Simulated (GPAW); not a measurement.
Entries from a set of simulations; values are calculated unless marked as measured.

```json
{"subject": "Angle-resolved view of monolayer P, strain -1 %", "lattice_ang": [[4.3355, 0.0, 0.0], [0.0, 3.2832, 0.0], [0.0, 0.0, 17.1308]], "atoms": [["P", 0.4214, 0.0, 0.5621], ["P", 0.0786, 0.5, 0.5621], ["P", 0.9214, 0.5, 0.4379], ["P", 0.5786, 0.0, 0.4379]], "method": "DFT, PBEsol, PAW datasets of GPAW, plane waves, scalar-relativistic", "program": "GPAW 26.7.0", "settings_of_one_run": "cutoff 420 eV, 6×8×1 k-mesh, Fermi-Dirac occupations, smearing width 0.02 eV, gpaw pw, DOS method Gaussian, spectral half width 0.08 eV, supercell matrix ([1, 0, 0], [0, 1, 0], [0, 0, 1]), primitive lattice ([4.335507, 0.0, 0.0], [0.0, 3.283236, 0.0], [0.0, 0.0, 17.130768]) Å, weights of the smooth orbitals' Fourier coefficients, renormalised", "cost": "2 runs, 1.7 min in all on 2 MPI ranks of Intel Xeon at 2.80GHz (Skylake/Cascade Lake), shared host (the runs of this entry)", "notes": "The affinity uses the Kohn–Sham gap, which is too small, so the true affinity is lower and the true ionisation potential usually higher.", "results": {"ionisation_potential": "4.85 eV", "electron_affinity_kohn_sham": "4.28 eV"}}
```

[Logs are printed without paths, hosts, clocks, repeated set-up lines and the standing remarks that a program may print on its own settings, such as how far it seeks lower states.]

[Hosts, paths, dates, database ids (printed as entryN), source tags and the programs' standing remarks are cut or masked in the printed files.]

[Maps of the electrostatic potential energy from the unnamed code leave out the sawtooth potential of an applied field or a dipole correction, so their vacuum need not be flat; work functions include it.]
